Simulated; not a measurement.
**PbS (Pnma) as a reference phase**

Wanted: PbS (Pnma) at rest, in the settings of the defect cells.

Program: an electronic-structure code. Level of theory: plane-wave PAW DFT, r2SCAN; relaxation of a reference phase for chemical potentials; PAW set soft_1. Results are calculated unless marked as measured.

## (1) Starting point

Symmetry: Pnma, No. 62, orthorhombic system. Conventional cell: a = 8.433 Å, b = 4.231 Å, c = 5.982 Å, α = 90.00°, β = 90.00°, γ = 90.00°. Pb has 6 S at 2.98 to 3.00 Å nearest. Nearest to S lie 6 Pb at 2.98 to 3.00 Å. Farther neighbours and most contacts between anions are not listed.

## (2) Reference phase

Cell and atoms are relaxed together, until forces and stress fall under their thresholds.

The input, r2scan/input.yaml:

```yaml
crystal:
  lattice:
    - [8.4331939, 0.0, 0.0]
    - [0.0, 4.2305072, 0.0]
    - [0.0, 0.0, 5.9824948]
  atoms:
    - { symbol: Pb, position: [0.12376494, 0.75, 0.75008876] }
    - { symbol: Pb, position: [0.62376494, 0.75, 0.74991124] }
    - { symbol: Pb, position: [0.87623506, 0.25, 0.24991124] }
    - { symbol: Pb, position: [0.37623506, 0.25, 0.25008876] }
    - { symbol: S, position: [0.87475634, 0.25, 0.75094903] }
    - { symbol: S, position: [0.37475634, 0.25, 0.74905097] }
    - { symbol: S, position: [0.12524366, 0.75, 0.24905097] }
    - { symbol: S, position: [0.62524366, 0.75, 0.25094903] }
basis:
  ecutwfc: 500
  xc_grid: 2
hamiltonian:
  xc: r2scan
  pseudopotentials: { kind: paw, paw: { folder: soft_1 } }
kpoints:
  mp_grid: { grid: [3, 6, 5] }
scf:
  occupations: { method: fermi_dirac, width: 0.01 }
  max_iter: 150
output:
  forces: true
  stress: true
relax:
  f_tol: 0.01
  max_steps: 60
  cell: {}
checkpoint:
  write: "../r2scan.run"
  compress: false
  write_wavefunctions: false
  write_every: 100000
```

Run with:

```sh
dft run input.yaml --threads 4 --pin off --max-ram 6594MiB --backend cpu --events-out ev --progress --plain --runs-dir out
```

Numbers of over 12 decimals in the logs are rounded to 6 here.

The program printed:

```text
[... repeated set-up lines and file paths are left out, and long positions are rounded to six places ...]
Engine: dft, aarch64-unknown-linux-gnu
Pseudopotentials: kind: paw
Pseudopotential: Pb, paw, valence charge 14, recommended cutoff 500 eV (meta_gga), soft_1/Pb.paw
Pseudopotential: S, paw, valence charge 6, recommended cutoff 500 eV (meta_gga), soft_1/S.paw
Functional definition: r2SCAN
  parameter k0 = 0.174
  parameter k1 = 0.065
  parameter a1 = 4.9479
  exchange = r2scan_x(k0 = k0, k1 = k1, a1 = a1)
  correlation = r2scan_c
Crystal: 8 atoms, lattice volume = 213.436 Å³
Basis set: ecut = 500 eV, 5429 PW (Γ), exchange–correlation on 128×64×90 points (8 copies of the dense FFT grid, shifted against one another)
Bands: 48, of which v1, the nominal top of the filled ones, is band 40 counted from 1 (39 counted from 0)
Symmetry: 8 space group operations
Space group: Pnma (ITA 62), of the structure as read, at distance tolerance 6.0e-5 Å
k-points: 24 of 90
Non-local potential: Pb, projectors of the file, l = 0: 2, l = 1: 2, l = 2: 2, l = 3: 1
Non-local potential: S, projectors of the file, l = 0: 2, l = 1: 2, l = 2: 1
PAW form: soft (Blöchl's): semilocal exchange-correlation on the pseudo side does not see the compensation charge
PAW frozen core: Pb, regenerated for the run's functional (the file was generated under x = pbe(κ = 0.804, μ = 0.219515), c = pbe(β = 0.066725))
PAW frozen core: S, regenerated for the run's functional (the file was generated under x = pbe(κ = 0.804, μ = 0.219515), c = pbe(β = 0.066725))
PAW one-centre angular grid: Pb, 590 points (default); XC on 160 Gauss nodes
PAW one-centre angular grid: S, 302 points (default); XC on 160 Gauss nodes
Initial density: superposition of atomic densities (chi_scale 0.1, normalization cell, long waves kept (reshape's long-wave potential 0.00 eV rms))
Initial wavefunctions: pseudopotential atomic-orbital guess
Functional: x = r2scan, c = r2scan; τ floored in thin density (d = 2e-4 eV/Å³)
SCF iter   1: F=—  HF=-51321.080812 eV  |F-HF|=—  |Δ(HF+E_count)|=         —  Δρ=3.11e-2  dr2=4.42e0  dr2_τ=1.04e-1  ethr=3.10e-3  ⟨swp⟩=8.4  Hψ=5173  notcnv=0  defer=1
preconditioner: auto → Resta (q_TF=auto, 2.317 Å⁻¹)  ε∞=3.4  [insulator: Δε(μ)=1.321 eV  Ē_g=14.584 eV  σ=0.010 eV  W_gap=1.00  n_scr=44 (ndim 8)  ℏωp=22.7 eV  f_vac=0.000  D(μ)=0.00/eV (n_scr^D=0)  ε∞_Penn≈3.4]
SCF iter   2: F=—  HF=-51320.175438 eV  |F-HF|=—  |Δ(HF+E_count)|=   9.05e-1  Δρ=1.37e-2  dr2=5.78e-1  dr2_τ=3.62e-2  ethr=3.10e-3  ⟨swp⟩=3.0  Hψ=1994  notcnv=0  defer=67
SCF iter   3: F=—  HF=-51320.221643 eV  |F-HF|=—  |Δ(HF+E_count)|=   4.62e-2  Δρ=5.25e-3  dr2=5.47e-2  dr2_τ=1.55e-3  ethr=7.22e-4  ⟨swp⟩=2.0  Hψ=1504  notcnv=0  defer=43
automatic band count: iteration 3 solves 47 bands in place of 48: the levels show a gap, and the empty bands left out lie too high to hold charge; the band table lists the bands solved (type scf.n_extra_bands for more)
SCF iter   4: F=—  HF=-51320.242857 eV  |F-HF|=—  |Δ(HF+E_count)|=   2.12e-2  Δρ=7.41e-4  dr2=1.56e-3  dr2_τ=9.07e-5  ethr=6.84e-5  ⟨swp⟩=2.3  Hψ=1672  notcnv=0  defer=43
SCF iter   5: F=—  HF=-51320.242913 eV  |F-HF|=—  |Δ(HF+E_count)|=   5.66e-5  Δρ=1.40e-4  dr2=4.22e-5  dr2_τ=1.65e-6  ethr=1.95e-6  ⟨swp⟩=2.1  Hψ=1706  notcnv=0  defer=43
SCF iter   6: F=—  HF=-51320.243044 eV  |F-HF|=—  |Δ(HF+E_count)|=   1.30e-4  Δρ=4.16e-5  dr2=5.28e-6  dr2_τ=4.76e-7  ethr=5.27e-8  ⟨swp⟩=2.7  Hψ=2120  notcnv=0  defer=43
SCF iter   7: F=-51320.243043 eV  HF=-51320.243043 eV  |F-HF|=4.09e-8  |Δ(HF+E_count)|=   9.04e-7  Δρ=3.96e-6  dr2=3.22e-8  dr2_τ=1.84e-9  ethr=1.25e-10  ⟨swp⟩=4.3  Hψ=5037  notcnv=0
SCF 1 converged in 7 iterations: F = -51320.243043 eV  dr2 = 3.22e-8
  greatest PAW one-centre occupation: 0.981 electrons in one spin orbital (limit 2), on the Pb atom at site 2 (counted from 0), in its partial waves of l = 2
relax step   1: F+E_penalty+E_count = -51320.24304271 eV  Δ(F+E_penalty+E_count) = +0.000e0 eV  max|allowed force component| = 1.148e-2 eV/Å  Δτ_max = 0.0000 Å  P = -0.043 GPa  Ω = 213.436 Å³  (7 SCF iters, dr2 threshold 1.00e-7 eV, accepted)
[... the SCF cycles and remarks between the steps are left out from here to the last step ...]
relax step   2: F+E_penalty+E_count = -51320.24361801 eV  Δ(F+E_penalty+E_count) = -5.753e-4 eV  max|allowed force component| = 7.366e-3 eV/Å  Δτ_max = 0.0133 Å  P = +0.036 GPa  Ω = 213.140 Å³  energy of the carried Pulay correction = +2.851e-5 eV  (8 SCF iters, dr2 threshold 1.39e-7 eV, accepted)
relax step   3: F+E_penalty+E_count = -51320.24380288 eV  Δ(F+E_penalty+E_count) = -1.849e-4 eV  max|allowed force component| = 3.285e-3 eV/Å  Δτ_max = 0.0057 Å  P = -0.004 GPa  Ω = 213.286 Å³  energy of the carried Pulay correction = +1.441e-5 eV  (8 SCF iters, dr2 threshold 2.03e-8 eV, accepted)
Initial wavefunctions: pseudopotential atomic-orbital guess (no wavefunctions were taken with the density)
iter 1 solved again at ethr=2.05e-8 eV; its pass at ethr=3.10e-3 eV (dr2=1.64e-5 eV) is discarded
SCF iter   1: F=—  HF=-51320.243695 eV  |F-HF|=—  |Δ(HF+E_count)|=         —  Δρ=3.13e-6  dr2=1.06e-8  dr2_τ=1.16e-8  ethr=2.05e-8  ⟨swp⟩=4.6  Hψ=9499  notcnv=0
SCF iter   2: F=—  HF=-51320.243787 eV  |F-HF|=—  |Δ(HF+E_count)|=   9.23e-5  Δρ=1.61e-6  dr2=2.13e-9  dr2_τ=6.95e-10  ethr=1.33e-11  ⟨swp⟩=3.5  Hψ=2519  notcnv=0
SCF iter   3: F=—  HF=-51320.243787 eV  |F-HF|=—  |Δ(HF+E_count)|=   4.22e-9  Δρ=3.47e-7  dr2=1.26e-10  dr2_τ=3.59e-11  ethr=2.66e-12  ⟨swp⟩=2.0  Hψ=2112  notcnv=0
SCF iter   4: F=-51320.243787 eV  HF=-51320.243787 eV  |F-HF|=2.18e-11  |Δ(HF+E_count)|=  1.89e-10  Δρ=7.99e-8  dr2=9.65e-12  dr2_τ=9.35e-13  ethr=1.00e-12  ⟨swp⟩=5.0  Hψ=4370  notcnv=0
SCF 4 converged in 4 iterations: F = -51320.243787 eV  dr2 = 9.65e-12
relax step   4: F+E_penalty+E_count = -51320.24378730 eV  Δ(F+E_penalty+E_count) = +1.558e-5 eV  max|allowed force component| = 3.272e-3 eV/Å  Δτ_max = 0.0000 Å  P = -0.004 GPa  Ω = 213.286 Å³  stress off target by 5.47e-3 GPa  SCF on the basis re-selected at this cell (its energy is not comparable with the rows above)  (4 SCF iters)
basis re-selected at this cell: Δ(F+E_penalty+E_count) = +1.558e-5 eV, ΔP = -0.000 GPa vs the last step (what re-selecting the basis moved, of the pressure what is left beyond the Pulay correction that the steps carried, after the strain that the cell walked [...]
SCF converged after 4 iterations
Free energy (F): -51320.243787 eV
Harris-Foulkes:  -51320.243787 eV  (|F-HF|=2.18e-11)
Internal energy: -51320.243787 eV  (E = F + TS)
E sigma→0 (E₀):  -51320.243787 eV
Fermi energy:    8.420860 eV
--- Per-component energies (eV) ---
  E_band       = -279.145784
  E_kinetic    = 1584.093779
  E_local      = -4822.083362  (includes V_loc(G=0)·N_el)
  E_nonlocal   = 1358.328417
  E_hartree    = 1816.460166
  E_xc         = -1114.936262
  E_vxc        = -966.338205  (∫ρ·V_xc dr)
  E_paw        = -44135.960199  (= ΣΔE_a)
  E_vpaw       = -1126.281614  (= ΣTr[D̂ρ^β])
  E_aug_tail   = -0.000038  (compensation charges beyond the density's cutoff)
  E_vtau       = 60.214887  (kinetic-family band-sum trace: ∫τ·v_τ [+ j·A + Jᵃ·Aᵃ] dr)
  E_ewald      = -6009.568428
  E_core_change = 3.422141  (= ΣΔE_core)
  E_smearing   = -0.000000  (= −TS)
  E_closure    = -0.000000  (closes the sum)
  Σ components = -51320.243787   (vs F -51320.243787, Δ=0.00e0)
--- Forces (eV/Å), atoms counted from 1 ---
  atom   1  Pb     0.00225466    -0.00000000    -0.00260498
  atom   2  Pb     0.00225466    -0.00000000     0.00260498
  atom   3  Pb    -0.00225466     0.00000000     0.00260498
  atom   4  Pb    -0.00225466     0.00000000    -0.00260498
  atom   5  S     -0.00277181    -0.00000000    -0.00327156
  atom   6  S     -0.00277181    -0.00000000     0.00327156
  atom   7  S      0.00277181    -0.00000000     0.00327156
  atom   8  S      0.00277181    -0.00000000    -0.00327156
  max |Σ_I F_I| component: 8.67e-19 eV/Å
--- Stress (GPa, compression-positive) ---
       -0.005468       0.000000       0.000000
        0.000000      -0.004312       0.000000
        0.000000       0.000000      -0.001435
  P = ⅓ Tr σ = -0.0037 GPa (-0.037 kbar)
--- Relaxed structure (3 steps of the walk, 3 accepted, 1 SCFs on fresh bases) ---
  F+E_penalty+E_count = -51320.24378730 eV   max|allowed force component| = 3.272e-3 eV/Å   (the final SCF, on the basis selected at the relaxed cell)
  cell:  # Å, volume = 213.2862 Å³
    - [8.452246, 0.0, 0.0]
    - [0.0, 4.225958, 0.0]
    - [0.0, 0.0, 5.971253]
  atoms:
    - { symbol: Pb, position: [0.124694, 0.75, 0.750255] }
    - { symbol: Pb, position: [0.624694, 0.75, 0.749745] }
    - { symbol: Pb, position: [0.875306, 0.25, 0.249745] }
    - { symbol: Pb, position: [0.375306, 0.25, 0.250255] }
    - { symbol: S, position: [0.875476, 0.25, 0.750468] }
    - { symbol: S, position: [0.375476, 0.25, 0.749532] }
    - { symbol: S, position: [0.124524, 0.75, 0.249532] }
    - { symbol: S, position: [0.624524, 0.75, 0.250468] }
```

Wall time 32 s (4 threads of Arm Neoverse V1, shared host); peak memory 0.83 GiB; 2 min of CPU time.

Step by step:

```
step  energy less that of the first step (eV)  largest force component (eV/Å)  pressure (GPa)  volume (Å³)
   1                                   0.0000                          0.0115           -0.04       213.44
   2                                  -0.0006                          0.0074            0.04       213.14
   3                                  -0.0008                          0.0033            0.00       213.29
  4*                                  -0.0007                          0.0033            0.00       213.29
```

Relaxation steps marked * repeat the geometry before them on a plane-wave basis chosen anew for their cell, so energy and pressure can jump there.

Forces are held to the 8 operations that the run works with; a distortion that breaks them can't arise in this run.

```
     cell as run  before  after  change
           a (Å)   8.433  8.452  +0.2 %
           b (Å)   4.231  4.226  -0.1 %
           c (Å)   5.982  5.971  -0.2 %
volume (Å³/atom)   26.68  26.66  -0.1 %
```

The relaxed structure:

```
Pb S
1.0
     8.45225    0.00000    0.00000
     0.00000    4.22596    0.00000
     0.00000    0.00000    5.97125
Pb S
4 4
Direct
  0.12469 0.75000 0.75025
  0.62469 0.75000 0.74975
  0.87531 0.25000 0.24975
  0.37531 0.25000 0.25025
  0.87548 0.25000 0.75047
  0.37548 0.25000 0.74953
  0.12452 0.75000 0.24953
  0.62452 0.75000 0.25047
```

Numbers from this step:

```yaml
energy_per_atom_on_the_program_s_zero: -6415.0305 eV
```

## (3) What came out

| Item | Value |
| --- | --- |
| formation energy from Pb (fcc) and S (Pnnm) | -0.672 eV/atom |
| volume per atom, start and end | 26.68 and 26.66 Å³ |
| cell vectors at the end, lengths | 8.452, 4.226, 5.971 Å |

The cell shrank by 0.1 % in volume. From the first step to the last the energy fell by 0.001 eV, across changes of basis, and the largest move was 0.008 Å (Pb4 and 3 other atoms alike). The energy per atom is on the program's own zero and has a meaning only in differences between runs alike.

[Logs are printed without paths, hosts, clocks, repeated set-up lines and the standing remarks that a program may print on its own settings, such as how far it seeks lower states.]

[Elemental Th, Pa, Ac and Ra were run at their measured lattice, without relaxation.]

[Hosts, paths, dates, database ids (printed as entryN), source tags and the programs' standing remarks are cut or masked in the printed files.]
